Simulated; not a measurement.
# Charge state +1 of H_i (6-fold void) in Li2TeO3 (C2/m)

One charge state (+1) of a hydrogen interstitial in Li2TeO3 (C2/m), run in a cell of 192 host atoms with 1 H put in.

Program: an electronic-structure code. Level of theory: plane-wave PAW DFT, LDA; relaxation and single points of a defect supercell at fixed charge in a uniform background. Results are calculated unless marked as measured.

**1. The structure**

The cell holds 193 atoms: 64 Li, 32 Te, 96 O and 1 H. Cell: a = 16.261 Å, b = 27.316 Å, c = 21.235 Å, α = 83.1°, β = 60.2°, γ = 40.4°. It derives from Li2TeO3 (space group C2/m). Nearest the centre at fractional (0.618, 0.441, 0.559): H193 at 0.00 Å, Te120 at 5.15 Å, Te65 at 5.15 Å, Te167 at 5.15 Å, Te67 at 5.15 Å, O124 at 5.18 Å, O77 at 5.18 Å, O26 at 5.64 Å. The cell carries charge +1.

Screening for the image-charge correction: ε∞ = principal values (1.60, 2.10, 2.36), ε0 = principal values (1.80, 3.21, 4.27), computed on the host (DFPT, PBEsol, on the LDA cell), and a cell off the functional's own equilibrium shifts the ionic part.

The cell's shortest repeat is 16.3 Å.

**2. Relaxation, LDA**

Each atom starts 0.05 Å or so off its site in a random direction. Forces are taken at the zone centre alone. The cell holds 1 electron fewer than the neutral one, with a uniform background that keeps it neutral on the whole.

File qp1.relax_smeared/input.yaml:

```yaml
crystal:
  lattice:
    - [-0.99605354, 9.51628009, 13.148413]
    - [3.71308393, 0.0, 13.1438135]
    - [4.70913747, 9.51628009, -0.0045995]
  atoms:
    - { symbol: Li, position: [0.3487923, 0.71896994, 0.49351342] }
    - { symbol: Li, position: [0.3487923, 0.71896994, 0.99351342] }
    - { symbol: Li, position: [0.8487923, 0.21896994, 0.49351342] }
    - { symbol: Li, position: [0.8487923, 0.21896994, 0.99351342] }
    - { symbol: Li, position: [0.00648658, 0.06127566, 0.1512077] }
    - { symbol: Li, position: [0.00648658, 0.06127566, 0.6512077] }
    - { symbol: Li, position: [0.50648658, 0.56127566, 0.1512077] }
    - { symbol: Li, position: [0.50648658, 0.56127566, 0.6512077] }
    - { symbol: Li, position: [0.49351342, 0.43872434, 0.3487923] }
    - { symbol: Li, position: [0.49351342, 0.43872434, 0.8487923] }
    - { symbol: Li, position: [0.99351342, 0.93872434, 0.3487923] }
    - { symbol: Li, position: [0.99351342, 0.93872434, 0.8487923] }
    - { symbol: Li, position: [0.1512077, 0.78103006, 0.00648658] }
    - { symbol: Li, position: [0.1512077, 0.78103006, 0.50648658] }
    - { symbol: Li, position: [0.6512077, 0.28103006, 0.00648658] }
    - { symbol: Li, position: [0.6512077, 0.28103006, 0.50648658] }
    - { symbol: Te, position: [0.21419411, 0.95122291, 0.28580589] }
    - { symbol: Te, position: [0.21419411, 0.95122291, 0.78580589] }
    - { symbol: Te, position: [0.71419411, 0.45122291, 0.28580589] }
    - { symbol: Te, position: [0.71419411, 0.45122291, 0.78580589] }
    - { symbol: Te, position: [0.28580589, 0.54877709, 0.21419411] }
    - { symbol: Te, position: [0.28580589, 0.54877709, 0.71419411] }
    - { symbol: Te, position: [0.78580589, 0.04877709, 0.21419411] }
    - { symbol: Te, position: [0.78580589, 0.04877709, 0.71419411] }
    - { symbol: O, position: [0.09715963, 0.75685083, 0.40284037] }
    - { symbol: O, position: [0.09715963, 0.75685083, 0.90284037] }
    - { symbol: O, position: [0.59715963, 0.25685083, 0.40284037] }
    - { symbol: O, position: [0.59715963, 0.25685083, 0.90284037] }
    - { symbol: O, position: [0.40284037, 0.74314917, 0.09715963] }
    - { symbol: O, position: [0.40284037, 0.74314917, 0.59715963] }
    - { symbol: O, position: [0.90284037, 0.24314917, 0.09715963] }
    - { symbol: O, position: [0.90284037, 0.24314917, 0.59715963] }
    - { symbol: O, position: [0.06167317, 0.01818808, 0.288949] }
    - { symbol: O, position: [0.06167317, 0.01818808, 0.788949] }
    - { symbol: O, position: [0.56167317, 0.51818808, 0.288949] }
    - { symbol: O, position: [0.56167317, 0.51818808, 0.788949] }
    - { symbol: O, position: [0.288949, 0.63118974, 0.06167317] }
    - { symbol: O, position: [0.288949, 0.63118974, 0.56167317] }
    - { symbol: O, position: [0.788949, 0.13118974, 0.06167317] }
    - { symbol: O, position: [0.788949, 0.13118974, 0.56167317] }
    - { symbol: O, position: [0.211051, 0.86881026, 0.43832683] }
    - { symbol: O, position: [0.211051, 0.86881026, 0.93832683] }
    - { symbol: O, position: [0.711051, 0.36881026, 0.43832683] }
    - { symbol: O, position: [0.711051, 0.36881026, 0.93832683] }
    - { symbol: O, position: [0.43832683, 0.48181192, 0.211051] }
    - { symbol: O, position: [0.43832683, 0.48181192, 0.711051] }
    - { symbol: O, position: [0.93832683, 0.98181192, 0.211051] }
    - { symbol: O, position: [0.93832683, 0.98181192, 0.711051] }
  supercell: [1, 2, 2]
  defects:
    - { interstitial: { symbol: H, position: [0.617613, 0.441194, 0.558806] } }
total_charge: 1
basis:
  ecutwfc: 420
  xc_grid: 2
hamiltonian:
  xc: lda
kpoints:
  mp_grid: { grid: [1, 1, 1] }
scf:
  occupations: { method: fermi_dirac, width: 0.01 }
  max_iter: 80
output:
  forces: true
  charged_corrections:
    epsilon: [[2.36, 0.0, -0.04], [0.0, 2.1, 0.0], [-0.04, 0.0, 1.6]]
    static_epsilon: [[4.27, 0.0, -0.11], [0.0, 3.21, 0.0], [-0.11, 0.0, 1.8]]
relax:
  f_tol: 0.01
  max_steps: 80
  random_displacement: { amplitude: 0.05, seed: 7 }
checkpoint:
  write: "../qp1.relax_smeared.run"
  compress: false
  write_wavefunctions: true
  write_every: 100000
```

Launch:

```
> dft run input.yaml --threads 4 --pin off --max-ram 15073MiB --backend cpu --events-out ev --progress --plain --runs-dir out
```

Numbers of over 12 decimals in the logs are rounded to 6 here.

Output:

```text
[... repeated set-up lines and file paths are left out, and long positions are rounded to six places ...]
Engine: dft, aarch64-unknown-linux-gnu
Pseudopotentials: kind: paw
Pseudopotential: Li, paw, valence charge 3, recommended cutoff 420 eV (normal), Li.paw
Pseudopotential: Te, paw, valence charge 16, recommended cutoff 420 eV (normal), Te.paw
Pseudopotential: O, paw, valence charge 6, recommended cutoff 420 eV (normal), O.paw
Pseudopotential: H, paw, valence charge 1, recommended cutoff 420 eV (normal), H.paw
Functional definition: SPW92
  exchange = slater_x
  correlation = pw_c
Crystal: 193 atoms, lattice volume = 4713.459 Å³
Basis set: ecut = 420 eV, 92127 PW (Γ), exchange–correlation on 240×384×288 points (8 copies of the dense FFT grid, shifted against one another)
Bands: 833, of which v1, the nominal top of the filled ones, is band 640 counted from 1 (639 counted from 0)
Symmetry: 1 space group operations
k-points: 1
Non-local potential: Li, projectors of the file, l = 0: 3, l = 1: 2, l = 2: 1
Non-local potential: Te, projectors of the file, l = 0: 2, l = 1: 2, l = 2: 2, l = 3: 2
Non-local potential: O, projectors of the file, l = 0: 2, l = 1: 2, l = 2: 1
Non-local potential: H, projectors of the file, l = 0: 2, l = 1: 1
PAW form: soft (Blöchl's): semilocal exchange-correlation on the pseudo side does not see the compensation charge
PAW frozen core: Te, regenerated for the run's functional, and the local potential with it (the file was generated under x = pbe(κ = 0.804, μ = 0.219515), c = pbe(β = 0.066725))
PAW frozen core: O, regenerated for the run's functional, and the local potential with it (the file was generated under x = pbe(κ = 0.804, μ = 0.219515), c = pbe(β = 0.066725))
PAW one-centre angular grid: Li, 110 points (default); XC on 64 Gauss nodes
PAW one-centre angular grid: Te, 590 points (default); XC on 64 Gauss nodes
PAW one-centre angular grid: O, 110 points (default); XC on 64 Gauss nodes
PAW one-centre angular grid: H, 110 points (default); XC on 64 Gauss nodes
Initial density: superposition of atomic densities (neutral atoms scaled as one to the charged cell's electrons: chi_scale 0, normalization atom), corrected by the library's trained network
Initial wavefunctions: pseudopotential atomic-orbital guess
Functional: x = slater, c = lda
SCF iter   1: F=—  HF=-284766.843645 eV  |F-HF|=—  |Δ(HF+E_count)|=         —  Δρ=1.17e-2  dr2=1.10e1  ethr=1.77e-3  ⟨swp⟩=7.0  Hψ=3526  notcnv=0  defer=72
preconditioner: auto → LDOS  [insulator: Δε(μ)=0.090 eV  Ē_g=12.560 eV  σ=0.010 eV  W_gap=0.98  n_scr=846 (ndim 8)  ℏωp=15.6 eV  f_vac=0.485  D(μ)=5.04/eV (n_scr^D=8)  ε∞_Penn≈2.5  β→1.0]
SCF iter   2: F=—  HF=-284766.536176 eV  |F-HF|=—  |Δ(HF+E_count)|=   3.07e-1  Δρ=1.09e-2  dr2=1.09e1  ethr=8.61e-4  ⟨swp⟩=2.0  Hψ=1256  notcnv=0  defer=183
SCF iter   3: F=—  HF=-284766.128052 eV  |F-HF|=—  |Δ(HF+E_count)|=   4.08e-1  Δρ=7.59e-3  dr2=8.21e0  ethr=8.49e-4  ⟨swp⟩=5.0  Hψ=952  notcnv=0  defer=184
SCF iter   4: F=—  HF=-284765.486136 eV  |F-HF|=—  |Δ(HF+E_count)|=   6.42e-1  Δρ=6.51e-3  dr2=6.20e0  ethr=6.41e-4  ⟨swp⟩=2.0  Hψ=975  notcnv=0  defer=183
SCF iter   5: F=—  HF=-284765.981845 eV  |F-HF|=—  |Δ(HF+E_count)|=   4.96e-1  Δρ=7.39e-3  dr2=8.29e0  ethr=4.84e-4  ⟨swp⟩=2.0  Hψ=660  notcnv=0  defer=183
SCF iter   6: F=—  HF=-284765.679499 eV  |F-HF|=—  |Δ(HF+E_count)|=   3.02e-1  Δρ=7.13e-3  dr2=7.77e0  ethr=4.84e-4  ⟨swp⟩=2.0  Hψ=959  notcnv=0  defer=182
SCF iter   7: F=—  HF=-284765.459667 eV  |F-HF|=—  |Δ(HF+E_count)|=   2.20e-1  Δρ=6.95e-3  dr2=7.93e0  ethr=4.84e-4  ⟨swp⟩=2.0  Hψ=653  notcnv=0  defer=182
SCF iter   8: F=—  HF=-284765.372412 eV  |F-HF|=—  |Δ(HF+E_count)|=   8.73e-2  Δρ=2.41e-3  dr2=1.01e0  ethr=4.84e-4  ⟨swp⟩=1.0  Hψ=651  notcnv=0  defer=182
SCF iter   9: F=—  HF=-284765.414835 eV  |F-HF|=—  |Δ(HF+E_count)|=   4.24e-2  Δρ=6.58e-3  dr2=6.67e0  ethr=7.87e-5  ⟨swp⟩=2.0  Hψ=658  notcnv=0  defer=182  recentre
SCF iter  10: F=—  HF=-284765.447874 eV  |F-HF|=—  |Δ(HF+E_count)|=   3.30e-2  Δρ=6.41e-3  dr2=6.52e0  ethr=7.87e-5  ⟨swp⟩=2.0  Hψ=654  notcnv=0  defer=182
SCF iter  11: F=—  HF=-284765.377488 eV  |F-HF|=—  |Δ(HF+E_count)|=   7.04e-2  Δρ=5.63e-3  dr2=4.89e0  ethr=7.87e-5  ⟨swp⟩=3.0  Hψ=961  notcnv=0  defer=181
SCF iter  12: F=—  HF=-284765.344183 eV  |F-HF|=—  |Δ(HF+E_count)|=   3.33e-2  Δρ=1.03e-3  dr2=1.70e-1  ethr=7.87e-5  ⟨swp⟩=1.0  Hψ=652  notcnv=0  defer=181
SCF iter  13: F=—  HF=-284765.368581 eV  |F-HF|=—  |Δ(HF+E_count)|=   2.44e-2  Δρ=5.54e-3  dr2=4.76e0  ethr=1.33e-5  ⟨swp⟩=2.0  Hψ=663  notcnv=0  defer=181  recentre
SCF iter  14: F=—  HF=-284765.344395 eV  |F-HF|=—  |Δ(HF+E_count)|=   2.42e-2  Δρ=1.78e-3  dr2=4.92e-1  ethr=1.33e-5  ⟨swp⟩=2.0  Hψ=653  notcnv=0  defer=181
SCF iter  15: F=—  HF=-284765.344368 eV  |F-HF|=—  |Δ(HF+E_count)|=   2.65e-5  Δρ=1.58e-3  dr2=3.83e-1  ethr=1.33e-5  ⟨swp⟩=2.0  Hψ=657  notcnv=0  defer=181
SCF iter  16: F=—  HF=-284765.342548 eV  |F-HF|=—  |Δ(HF+E_count)|=   1.82e-3  Δρ=2.59e-4  dr2=9.95e-3  ethr=1.33e-5  ⟨swp⟩=1.0  Hψ=652  notcnv=0  defer=181
SCF iter  17: F=—  HF=-284765.342452 eV  |F-HF|=—  |Δ(HF+E_count)|=   9.60e-5  Δρ=5.12e-4  dr2=4.02e-2  ethr=7.77e-7  ⟨swp⟩=1.0  Hψ=652  notcnv=0  defer=181
SCF iter  18: F=—  HF=-284765.342279 eV  |F-HF|=—  |Δ(HF+E_count)|=   1.72e-4  Δρ=1.88e-4  dr2=5.49e-3  ethr=7.77e-7  ⟨swp⟩=1.0  Hψ=652  notcnv=0  defer=181
SCF iter  19: F=—  HF=-284765.342247 eV  |F-HF|=—  |Δ(HF+E_count)|=   3.22e-5  Δρ=8.88e-5  dr2=1.21e-3  ethr=4.29e-7  ⟨swp⟩=1.0  Hψ=652  notcnv=0  defer=181
SCF iter  20: F=—  HF=-284765.345247 eV  |F-HF|=—  |Δ(HF+E_count)|=   3.00e-3  Δρ=2.09e-5  dr2=6.48e-5  ethr=9.45e-8  ⟨swp⟩=1.0  Hψ=833  notcnv=0  defer=181
SCF iter  21: F=—  HF=-284765.345247 eV  |F-HF|=—  |Δ(HF+E_count)|=   5.16e-8  Δρ=1.97e-5  dr2=5.98e-5  ethr=5.06e-9  ⟨swp⟩=1.0  Hψ=652  notcnv=0  defer=181
SCF iter  22: F=-284765.345247 eV  HF=-284765.345247 eV  |F-HF|=6.42e-7  |Δ(HF+E_count)|=   2.55e-7  Δρ=2.57e-6  dr2=7.28e-7  ethr=1.95e-10  ⟨swp⟩=2.0  Hψ=1909  notcnv=0
SCF 1 converged in 22 iterations: F = -284765.345247 eV  dr2 = 7.28e-7
  greatest PAW one-centre occupation: 1.000 electrons in one spin orbital (limit 2), on the Li atom at site 144 (counted from 0), in its partial waves of l = 0
relax step   1: F+E_penalty+E_count = -284765.34524652 eV  Δ(F+E_penalty+E_count) = +0.000e0 eV  max|allowed force component| = 3.085e0 eV/Å  Δτ_max = 0.0000 Å  (22 SCF iters, dr2 threshold 2.50e-6 eV, accepted)
[... the SCF cycles and remarks between the steps are left out from here to the last step ...]
[...]
relax step  30: F+E_penalty+E_count = -284771.05103558 eV  Δ(F+E_penalty+E_count) = -3.517e-1 eV  max|allowed force component| = 1.018e0 eV/Å  Δτ_max = 0.1953 Å  (5 SCF iters, dr2 threshold 1.00e-4 eV, accepted)
relax step  31: F+E_penalty+E_count = -284771.28160231 eV  Δ(F+E_penalty+E_count) = -2.306e-1 eV  max|allowed force component| = 3.187e-1 eV/Å  Δτ_max = 0.1949 Å  (5 SCF iters, dr2 threshold 1.00e-4 eV, accepted)
relax step  32: F+E_penalty+E_count = -284771.40558434 eV  Δ(F+E_penalty+E_count) = -1.240e-1 eV  max|allowed force component| = 3.571e-1 eV/Å  Δτ_max = 0.1949 Å  (7 SCF iters, dr2 threshold 9.96e-6 eV, accepted)
relax step  33: F+E_penalty+E_count = -284771.48847331 eV  Δ(F+E_penalty+E_count) = -8.289e-2 eV  max|allowed force component| = 2.835e-1 eV/Å  Δτ_max = 0.1924 Å  (7 SCF iters, dr2 threshold 1.25e-5 eV, accepted)
relax step  34: F+E_penalty+E_count = -284771.51922295 eV  Δ(F+E_penalty+E_count) = -3.075e-2 eV  max|allowed force component| = 1.250e-1 eV/Å  Δτ_max = 0.1157 Å  (6 SCF iters, dr2 threshold 5.06e-5 eV, accepted)
relax step  35: F+E_penalty+E_count = -284771.53395375 eV  Δ(F+E_penalty+E_count) = -1.473e-2 eV  max|allowed force component| = 9.317e-2 eV/Å  Δτ_max = 0.0435 Å  (7 SCF iters, dr2 threshold 3.04e-6 eV, accepted)
relax step  36: F+E_penalty+E_count = -284771.54305813 eV  Δ(F+E_penalty+E_count) = -9.104e-3 eV  max|allowed force component| = 9.956e-2 eV/Å  Δτ_max = 0.0449 Å  (8 SCF iters, dr2 threshold 1.69e-6 eV, accepted)
relax step  37: F+E_penalty+E_count = -284771.54651892 eV  Δ(F+E_penalty+E_count) = -3.461e-3 eV  max|allowed force component| = 6.980e-2 eV/Å  Δτ_max = 0.0209 Å  (6 SCF iters, dr2 threshold 5.51e-6 eV, accepted)
relax step  38: F+E_penalty+E_count = -284771.54868734 eV  Δ(F+E_penalty+E_count) = -2.168e-3 eV  max|allowed force component| = 6.415e-2 eV/Å  Δτ_max = 0.0200 Å  (6 SCF iters, dr2 threshold 2.39e-6 eV, accepted)
relax step  39: F+E_penalty+E_count = -284771.54936856 eV  Δ(F+E_penalty+E_count) = -6.812e-4 eV  max|allowed force component| = 3.519e-2 eV/Å  Δτ_max = 0.0083 Å  (6 SCF iters, dr2 threshold 2.02e-6 eV, accepted)
relax step  40: F+E_penalty+E_count = -284771.54959782 eV  Δ(F+E_penalty+E_count) = -2.293e-4 eV  max|allowed force component| = 1.068e-2 eV/Å  Δτ_max = 0.0030 Å  (6 SCF iters, dr2 threshold 3.73e-7 eV, accepted)
relax step  41: F+E_penalty+E_count = -284771.54964782 eV  Δ(F+E_penalty+E_count) = -5.000e-5 eV  max|allowed force component| = 1.316e-2 eV/Å  Δτ_max = 0.0016 Å  (6 SCF iters, accepted)
SCF iter   1: F=—  HF=-284771.546773 eV  |F-HF|=—  |Δ(HF+E_count)|=         —  Δρ=7.72e-5  dr2=1.13e-4  ethr=9.79e-8  ⟨swp⟩=4.0  Hψ=1924  notcnv=0  defer=188
SCF iter   2: F=—  HF=-284771.546762 eV  |F-HF|=—  |Δ(HF+E_count)|=   1.15e-5  Δρ=3.47e-5  dr2=2.07e-5  ethr=8.81e-9  ⟨swp⟩=2.0  Hψ=1315  notcnv=0  defer=188
SCF iter   3: F=—  HF=-284771.549674 eV  |F-HF|=—  |Δ(HF+E_count)|=   2.91e-3  Δρ=1.45e-5  dr2=7.91e-6  ethr=1.61e-9  ⟨swp⟩=2.0  Hψ=1216  notcnv=0  defer=188
SCF iter   4: F=—  HF=-284771.549673 eV  |F-HF|=—  |Δ(HF+E_count)|=   1.22e-6  Δρ=5.21e-6  dr2=9.62e-7  ethr=6.18e-10  ⟨swp⟩=2.0  Hψ=1056  notcnv=0  defer=188
SCF iter   5: F=-284771.549673 eV  HF=-284771.549673 eV  |F-HF|=3.92e-8  |Δ(HF+E_count)|=   1.07e-7  Δρ=1.37e-6  dr2=7.61e-8  ethr=7.81e-12  ⟨swp⟩=3.0  Hψ=2466  notcnv=0
SCF 42 converged in 5 iterations: F = -284771.549673 eV  dr2 = 7.61e-8
relax step  42: F+E_penalty+E_count = -284771.54967264 eV  Δ(F+E_penalty+E_count) = -2.482e-5 eV  max|allowed force component| = 3.369e-3 eV/Å  Δτ_max = 0.0012 Å  (5 SCF iters, accepted)
NSCF: frozen V_eff on 1 k-points
the band table was solved once a step of the walk had ended and its energy, with any forces and stress, was formed, with the checks that follow a solve (3195 applications of the Hamiltonian). They found nothing against the state; [...]
SCF converged after 5 iterations
Free energy (F): -284771.549673 eV
Harris-Foulkes:  -284771.549673 eV  (|F-HF|=3.92e-8)
Internal energy: -284771.549673 eV  (E = F + TS)
E sigma→0 (E₀):  -284771.549673 eV
Fermi energy:    0.636272 eV
--- Per-component energies (eV) ---
  E_band       = -22689.363715
  E_kinetic    = 24130.445342
  E_local      = -358954.812822  (includes V_loc(G=0)·N_el)
  E_nonlocal   = -7022.278872
  E_hartree    = 174500.019319
  E_xc         = -11628.147001
  E_vxc        = -13230.243626  (∫ρ·V_xc dr)
  E_paw        = -159709.340624  (= ΣΔE_a)
  E_vpaw       = -16612.744858  (= ΣTr[D̂ρ^β])
  E_aug_tail   = 0.230748  (compensation charges beyond the density's cutoff)
  E_ewald      = 53881.312616
  E_core_change = 31.021621  (= ΣΔE_core)
  E_smearing   = -0.000000  (= −TS)
  E_closure    = 0.000000  (closes the sum)
  E_deformation_potential = 7.354612  (in the stress; not in F)
  Σ components = -284771.549673   (vs F -284771.549673, Δ=0.00e0)
--- Forces (eV/Å), atoms counted from 1 ---
  atom   1  Li    -0.00013957    -0.00037505    -0.00007883
  atom   2  Li    -0.00010727    -0.00012514     0.00013383
  [... 23 atoms left out ...]
  atom  26  O      0.00008174    -0.00003934    -0.00009187
  [... 38 atoms left out ...]
  atom  65  Te     0.00003216    -0.00030094     0.00002383
  [... 1 atom left out ...]
  atom  67  Te     0.00004642    -0.00009909    -0.00006055
  [... 9 atoms left out ...]
  atom  77  O      0.00012006    -0.00000059    -0.00004610
  atom  78  O     -0.00005404     0.00009529     0.00003218
  [... 41 atoms left out ...]
  atom 120  Te    -0.00032883     0.00023591    -0.00048773
  [... 3 atoms left out ...]
  atom 124  O      0.00060410     0.00035831     0.00002874
  [... 42 atoms left out ...]
  atom 167  Te     0.00336904    -0.00028011    -0.00071148
  [... 15 atoms left out ...]
  atom 183  O     -0.00061474     0.00131907     0.00024454
  [... 9 atoms left out ...]
  atom 193  H     -0.00015940    -0.00002687     0.00104599
  max |Σ_I F_I| component: 4.88e-5 eV/Å
--- Charged-cell corrections in eV (Makov–Payne, q = +1.000 e, ε = [[4.270, 0.000, -0.110], [0.000, 3.210, 0.000], [-0.110, 0.000, 1.800]]) ---
  F (periodic)     = -284771.549673  (uncorrected; the corrections below are reported, never added to it)
  E_corr1          = +0.421641  (monopole, q²α_M/2ε̄L, of the cell on which ε is isotropic)
  F Makov-Payne    = -284771.128031  (F + E_corr1; no measured alignment; for a localised charge, not one spread in a band: unchecked)
  no potential alignment in this run, which stands beside a crystal: run the host's input off dft write-host-input, and read the two finished runs by dft place-levels (neither reads a slab, a wire or a sheet, whose cell leaves a vacuum)
--- Band table (eV) ---
  k-point 0: bands = ["-42.0758", "-42.0720", "-41.8837", "-41.8775", [... 825 left out ...] "8.6995", "8.7337", "8.7448", "8.7766"]
--- Relaxed structure (42 steps of the walk, 42 accepted, 0 SCFs on fresh bases) ---
  F+E_penalty+E_count = -284771.54967264 eV   max|allowed force component| = 3.369e-3 eV/Å
  atoms:
    - { symbol: Li, position: [0.342932, 0.368156, 0.247213] }
    - { symbol: Li, position: [0.356197, 0.359313, 0.496694] }
    [... 23 atoms left out ...]
    - { symbol: O, position: [0.081976, 0.386043, 0.458409] }
    [... 38 atoms left out ...]
    - { symbol: Te, position: [0.214135, 0.475966, 0.645039] }
    [... 1 atom left out ...]
    - { symbol: Te, position: [0.715730, 0.224423, 0.644319] }
    [... 9 atoms left out ...]
    - { symbol: O, position: [0.405930, 0.372417, 0.550013] }
    - { symbol: O, position: [0.401557, 0.371749, 0.798779] }
    [... 41 atoms left out ...]
    - { symbol: Te, position: [0.790863, 0.522794, 0.351035] }
    [... 3 atoms left out ...]
    - { symbol: O, position: [0.600428, 0.625740, 0.446734] }
    [... 42 atoms left out ...]
    - { symbol: Te, position: [0.831054, 0.512015, 0.583847] }
    [... 15 atoms left out ...]
    - { symbol: O, position: [0.811867, 0.555640, 0.512459] }
    [... 9 atoms left out ...]
    - { symbol: H, position: [0.825990, 0.452308, 0.586375] }
```

Elapsed: 1.7 h, on 4 threads of Arm Neoverse V1, shared host; peak memory 10 GiB; 6.6 h of CPU time.

Step by step (22 of 42):

```csv
step,energy less that of the first step (eV),largest force component (eV/Å)
1,0.0000,3.0854
3,-3.4459,0.0670
5,-3.4566,0.0075
7,-3.4574,0.0090
9,-3.4615,0.0156
11,-3.4675,0.0197
13,-3.4741,0.0197
15,-3.4860,0.0316
17,-3.5003,0.0826
19,-3.5375,0.1737
21,-3.6059,0.2907
22,-3.6657,0.3769
24,-3.8735,0.6478
26,-4.2733,1.1358
28,-4.9261,1.7461
30,-5.7058,1.0177
32,-6.0603,0.3571
34,-6.1740,0.1250
36,-6.1978,0.0996
38,-6.2034,0.0642
40,-6.2044,0.0107
42,-6.2044,0.0034
```

The atoms that moved most (Å, from the sites as typed, ahead of the random displacement):

```csv
atom,dx,dy,dz,length
H193,0.134,2.506,3.031,3.935
Te167,-0.357,-0.014,0.269,0.447
O171,-0.377,-0.014,-0.083,0.387
Li12,-0.295,-0.113,0.131,0.342
Li61,-0.295,0.087,0.130,0.334
O183,-0.271,-0.133,0.039,0.304
O95,-0.270,0.107,0.039,0.293
O27,0.225,-0.013,0.065,0.235
```

The largest force component ends at 0.0034 eV/Å, within the tolerance of 0.01 eV/Å. The energy fell by 6.20 eV, counted from the randomly displaced start.

Neighbours of H193 at the end:

```csv
atom,distance (Å)
Te167,1.688
O26,2.540
O171,2.719
O95,2.965
O183,2.965
Li61,3.711
Li12,3.711
Te22,4.127
```

Among the atoms that came to bonding distance: Te167–H193 1.69 Å (from 5.15).

(Continued in part 2 of 2.)

[Logs are printed without paths, hosts, clocks, repeated set-up lines and the standing remarks that a program may print on its own settings, such as how far it seeks lower states.]

[Hosts, paths, dates, database ids (printed as entryN), source tags and the programs' standing remarks are cut or masked in the printed files.]

[A defect's name tells the site on which it was built; relaxed atoms can leave that site.]

[For some hosts the program warned that the k-mesh of the response run may be too coarse for force constants and the static dielectric constant; such warnings are not shown here.]
